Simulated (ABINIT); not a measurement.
# A GW chain in ABINIT: AlP (F-43m), part 3 of 3

Wanted: ground state, empty states, screening and self-energy for AlP (F-43m).

ABINIT 10.8.3; PBE and many-body steps on it, plane waves. Known limits of the many-body steps: not at the basis limit; coarse k mesh.

So far. Step 4 (Empty states on the mesh, 4×4×4 mesh, 315 bands): On this mesh the gap is 1.587 eV. Step 5 (Screening, 4×4×4 mesh, 307 bands, screening to 261.2 eV): Local fields lower ε∞ by 12 %. On a Γ-centred mesh this coarse the value itself is usually too large, while a short band sum pulls it down.

## 6. Self-energy, 4×4×4 mesh, 307 bands, screening to 261.2 eV

The self-energy is evaluated for the states that the input lists, and the levels follow from it, in one-shot runs by the linearised quasiparticle equation.

This step: G0W0 on PBE, plane waves, norm-conserving pseudopotentials.

File run.abi:

```
acell 3*1.0 Angstrom
rprim 
  -0.000000000000 2.736483713000 2.736483713000
  2.736483713000 -0.000000000000 2.736483713000
  2.736483713000 2.736483713000 -0.000000000000
ntypat 2
znucl 13 15
natom 2
typat 1 2
xred 
  0.000000000000 0.000000000000 0.000000000000
  0.750000000000 0.750000000000 0.750000000000
pp_dirpath "pseudos"
pseudos "Al.upf, P.upf"
ecut 18
ngkpt 4 4 4
nshiftk 1
shiftk 0 0 0
kptopt 1
chksymbreak 0
istwfk *1
occopt 1
irdwfk 1
optdriver 4
nband 307
gwcalctyp 0
ecutsigx 18
symsigma 1
nkptgw 2
kptgw 
  0.0000000000 0.0000000000 0.0000000000
  0.5000000000 0.5000000000 0.0000000000
bdgw 
  2 8
  3 6
ecuteps 9.6
irdscr 1
ppmodel 1
indata_prefix "in"
outdata_prefix "out"
tmpdata_prefix "tmp"
```

Run with:

```
$ OMP_NUM_THREADS=1 mpirun -n 4 abinit run.abi > log
```

Numbers of over 12 decimals in the logs are rounded to 6 here.

The program printed:

```text
.Version 10.8.3 of ABINIT. v10.8.2 released Aug 2026.

 Symmetries : space group F-4 3 m (#216); Bravais cF (face-center cubic)
[... echo of the input left out ...]
== DATASET  1 ==================================================================
-   mpi_nproc: 4, omp_nthreads: 1 (-1 if OMP is not activated)

--- !DatasetInfo
iteration_state: {dtset: 1, }
dimensions: {natom: 2, nkpt: 8, mband: 307, nsppol: 1, nspinor: 1, nspden: 1, mpw: 1036, }
cutoff_energies: {ecut:  18.0, pawecutdg:  -1.0, }
electrons: {nelect:   8.00000000E+00, charge:   0.00000000E+00, occopt:   1.00000000E+00, tsmear:   1.00000000E-02, }

 SIGMA: Calculation of the GW corrections

 Based on a program developped by R.W. Godby, V. Olevano, G. Onida, and L. Reining.
 Incorporated in ABINIT by V. Olevano, G.-M. Rignanese, and M. Torrent.
.Using double precision arithmetic ; gwpc =  8

[... cell and pseudopotentials left out ...]
--------------------------------------------------------------------------------

 ==== K-mesh for the wavefunctions ====
 Number of points in the irreducible wedge :     8
[... list of points left out ...]
 Together with 24 symmetry operations and time-reversal symmetry
 yields    64 points in the full Brillouin Zone.

 ==== Q-mesh for screening function ====
 Number of points in the irreducible wedge :     8
[... list of points left out ...]
 Together with 24 symmetry operations and time-reversal symmetry
 yields    64 points in the full Brillouin Zone.

 vcoul_init : cutoff-mode = AUXILIARY_FUNCTION
 q-points for optical limit:   1
     1)      0.000010    0.000020    0.000030
 setmesh: FFT mesh size selected  =    27x   27x   27
          total number of points  =        19683

 Number of electrons calculated from density =    8.0000; Expected =    8.0000
 average of density, n =  0.028926
 r_s =    2.0209
 omega_plasma =   16.4058 [eV]

 === KS Band Gaps ===
  >>>> For spin  1
   Minimum direct gap =   3.2230 [eV], located at k-point      :   0.0000  0.0000  0.0000
   Fundamental gap    =   1.5875 [eV], Top of valence bands at :   0.0000  0.0000  0.0000
                                       Bottom of conduction at :   0.5000  0.5000  0.0000
 SIGMA fundamental parameters:
 PLASMON POLE MODEL  1
 number of plane-waves for SigmaX                  965
 number of plane-waves for SigmaC and W            411
 number of plane-waves for wavefunctions           965
 number of bands                                   307
 number of independent spin polarizations            1
 number of spinorial components                      1
 number of k-points in IBZ                           8
 number of q-points in IBZ                           8
 number of symmetry operations                      24
 number of k-points in BZ                           64
 number of q-points in BZ                           64
 number of frequencies for dSigma/dE                 9
 frequency step for dSigma/dE [eV]                0.25
 number of omega for Sigma on real axis              0
 max omega for Sigma on real axis  [eV]           0.00
 zcut for avoiding poles [eV]                     0.10

 EPSILON^-1 parameters (SCR file):
 dimension of the eps^-1 matrix on file            411
 dimension of the eps^-1 matrix used               411
 number of plane-waves for wavefunctions           965
 number of bands                                   307
 number of q-points in IBZ                           8
 number of frequencies                               2
 number of real frequencies                          1
 number of imag frequencies                          1

 matrix elements of self-energy operator (all in [eV])

 Perturbative Calculation

--- !SelfEnergy_ee
iteration_state: {dtset: 1, }
kpoint     : [   0.000,    0.000,    0.000, ]
spin       : 1
KS_gap     :    3.223
QP_gap     :    4.130
Delta_QP_KS:    0.907
data: !SigmaeeData |
     Band     E0 <VxcDFT>   SigX SigC(E0)      Z dSigC/dE  Sig(E)    E-E0       E
        2   3.774 -11.888 -14.159   1.208   0.765  -0.308 -12.700  -0.812   2.962
        3   3.774 -11.888 -14.159   1.208   0.765  -0.308 -12.700  -0.812   2.962
        4   3.774 -11.888 -14.159   1.208   0.765  -0.308 -12.700  -0.812   2.962
        5   6.997 -10.045  -5.478  -4.445   0.778  -0.285  -9.951   0.095   7.092
        6   8.322  -9.511  -4.889  -4.402   0.776  -0.288  -9.340   0.171   8.493
        7   8.322  -9.511  -4.889  -4.402   0.776  -0.288  -9.340   0.171   8.493
        8   8.322  -9.511  -4.889  -4.402   0.776  -0.288  -9.340   0.171   8.493

--- !SelfEnergy_ee
iteration_state: {dtset: 1, }
kpoint     : [   0.500,    0.500,    0.000, ]
spin       : 1
KS_gap     :    3.678
QP_gap     :    4.581
Delta_QP_KS:    0.903
data: !SigmaeeData |
     Band     E0 <VxcDFT>   SigX SigC(E0)      Z dSigC/dE  Sig(E)    E-E0       E
        3   1.684 -10.947 -14.037   1.902   0.755  -0.325 -11.844  -0.896   0.787
        4   1.684 -10.947 -14.037   1.902   0.755  -0.325 -11.844  -0.896   0.787
        5   5.362  -8.245  -4.458  -3.778   0.794  -0.259  -8.238   0.007   5.369
        6   6.246  -8.972  -4.931  -3.881   0.790  -0.266  -8.846   0.126   6.372

== END DATASET(S) ==============================================================
================================================================================

 -outvars: echo values of variables after computation  --------
           etotal      0.0000000000E+00
            nband         307
             nkpt           8
          spgroup         216
 [... the other variables as echoed above ...]

 Calculation completed.
```

Run time: 1.8 min. Hardware: 4 MPI ranks of Intel Xeon Platinum 8259CL at 2.50GHz (Skylake/Cascade Lake), shared host; peak memory 1.3 GiB; 7.3 min of CPU time.

This step gave:

```
G0W0 gap on the points computed              : 2.407 eV
starting gap on the mesh                     : 1.587 eV
k of the valence top                         : 0, 0, 0
k of the conduction bottom                   : 0.5, 0.5, 0
Z at the valence top                         : 0.765
Z at the conduction bottom                   : 0.794
least direct G0W0 gap on the computed points : 4.130 eV
```

The gap on the mesh goes from 1.59 eV to 2.41 eV, a correction of +0.82 eV.

Limits: finite bands, cutoff and mesh; coarse k mesh. v1 is the top filled band, c1 the lowest empty one. The levels before and after the correction (eV, zero at the valence-band top of each column):

|  | conduction bottom | valence top |
| --- | --- | --- |
| Kohn-Sham | 1.59 | 0.00 |
| G0W0 | 2.41 | 0.00 |

|  | level | energy (eV) |
| --- | --- | --- |
| Kohn-Sham | Γ v3-v1 | 0.000 |
| Kohn-Sham | Γ c1 | 3.223 |
| Kohn-Sham | Γ c2-c4 | 4.548 |
| Kohn-Sham | (0.5 0.5 0) v2-v1 | -2.091 |
| Kohn-Sham | (0.5 0.5 0) c1 | 1.587 |
| Kohn-Sham | (0.5 0.5 0) c2 | 2.472 |
| G0W0 | Γ v3-v1 | 0.000 |
| G0W0 | Γ c1 | 4.130 |
| G0W0 | Γ c2-c4 | 5.531 |
| G0W0 | (0.5 0.5 0) v2-v1 | -2.175 |
| G0W0 | (0.5 0.5 0) c1 | 2.407 |
| G0W0 | (0.5 0.5 0) c2 | 3.410 |

## 7. Where the time went

Times are wall times on 4 MPI ranks of Intel Xeon Platinum 8259CL at 2.50GHz (Skylake/Cascade Lake), shared host, good to a factor of about two.

| step | time | share | memory (GiB) |
| --- | --- | --- | --- |
| ground state | 5.1 s | 2 % | 0.26 |
| bands along the symmetry lines | 8.5 s | 4 % | 0.26 |
| empty states on the mesh | 9.1 s | 4 % | 0.4 |
| screening | 84 s | 39 % | 1.0 |
| self-energy | 1.8 min | 51 % | 1.3 |

## 8. What came out

| Item | Value |
| --- | --- |
| PBE gap | 1.59 eV, indirect |
| G0W0 gap on the mesh | 2.41 eV |
| GW settings | 4×4×4 mesh, 307 bands, screening to 261.2 eV, Godby-Needs plasmon pole |
| known limits | not at the basis limit; coarse k mesh |

**Reading.** G0W0 moves the gap on the mesh from 1.59 eV to 2.41 eV (+0.82 eV), with Z of 0.77 and 0.79 at the edges. Local fields lower the RPA ε∞ on this mesh from 12.22 to 10.73; a Γ-centred mesh this coarse tends to raise both, most where the direct gap is narrow, while a short band sum lowers them. Only 2 of the mesh's irreducible points were corrected, so a valley elsewhere could overtake. Bands and cutoff are finite, so the gap is not at the basis limit. The miss can reach some tenths of an eV and take either sign; the mesh is an error of its own. In the G0W0 run levels were corrected at 2 k points alone, so a gap called «on the mesh» is the least over those, and an edge elsewhere would be missed. The 4×4×4 mesh is coarse for this cell, which bears on the long-range parts of exchange and screening.

[Paths, hosts, dates, memory and timing lines, banners, echoed tables and standing remarks are left out of the program output.]

[Logs are printed without paths, hosts, clocks, repeated set-up lines and the standing remarks that a program may print on its own settings, such as how far it seeks lower states.]

[Runs of the session that timed out or met a known fault of the program may be left out.]

[Hosts, paths, dates, database ids (printed as entryN), source tags and the programs' standing remarks are cut or masked in the printed files.]

[G0W0 gaps are taken among the corrected bands and points alone; a level outside them can change the order at an edge.]

[Where the unnamed code stands beside ABINIT at settings called matched, ABINIT's density can come from a denser mesh and the files from another edition; pairs whose starting gaps differed by over 0.03 eV were left out, so agreement reads better than it is.]
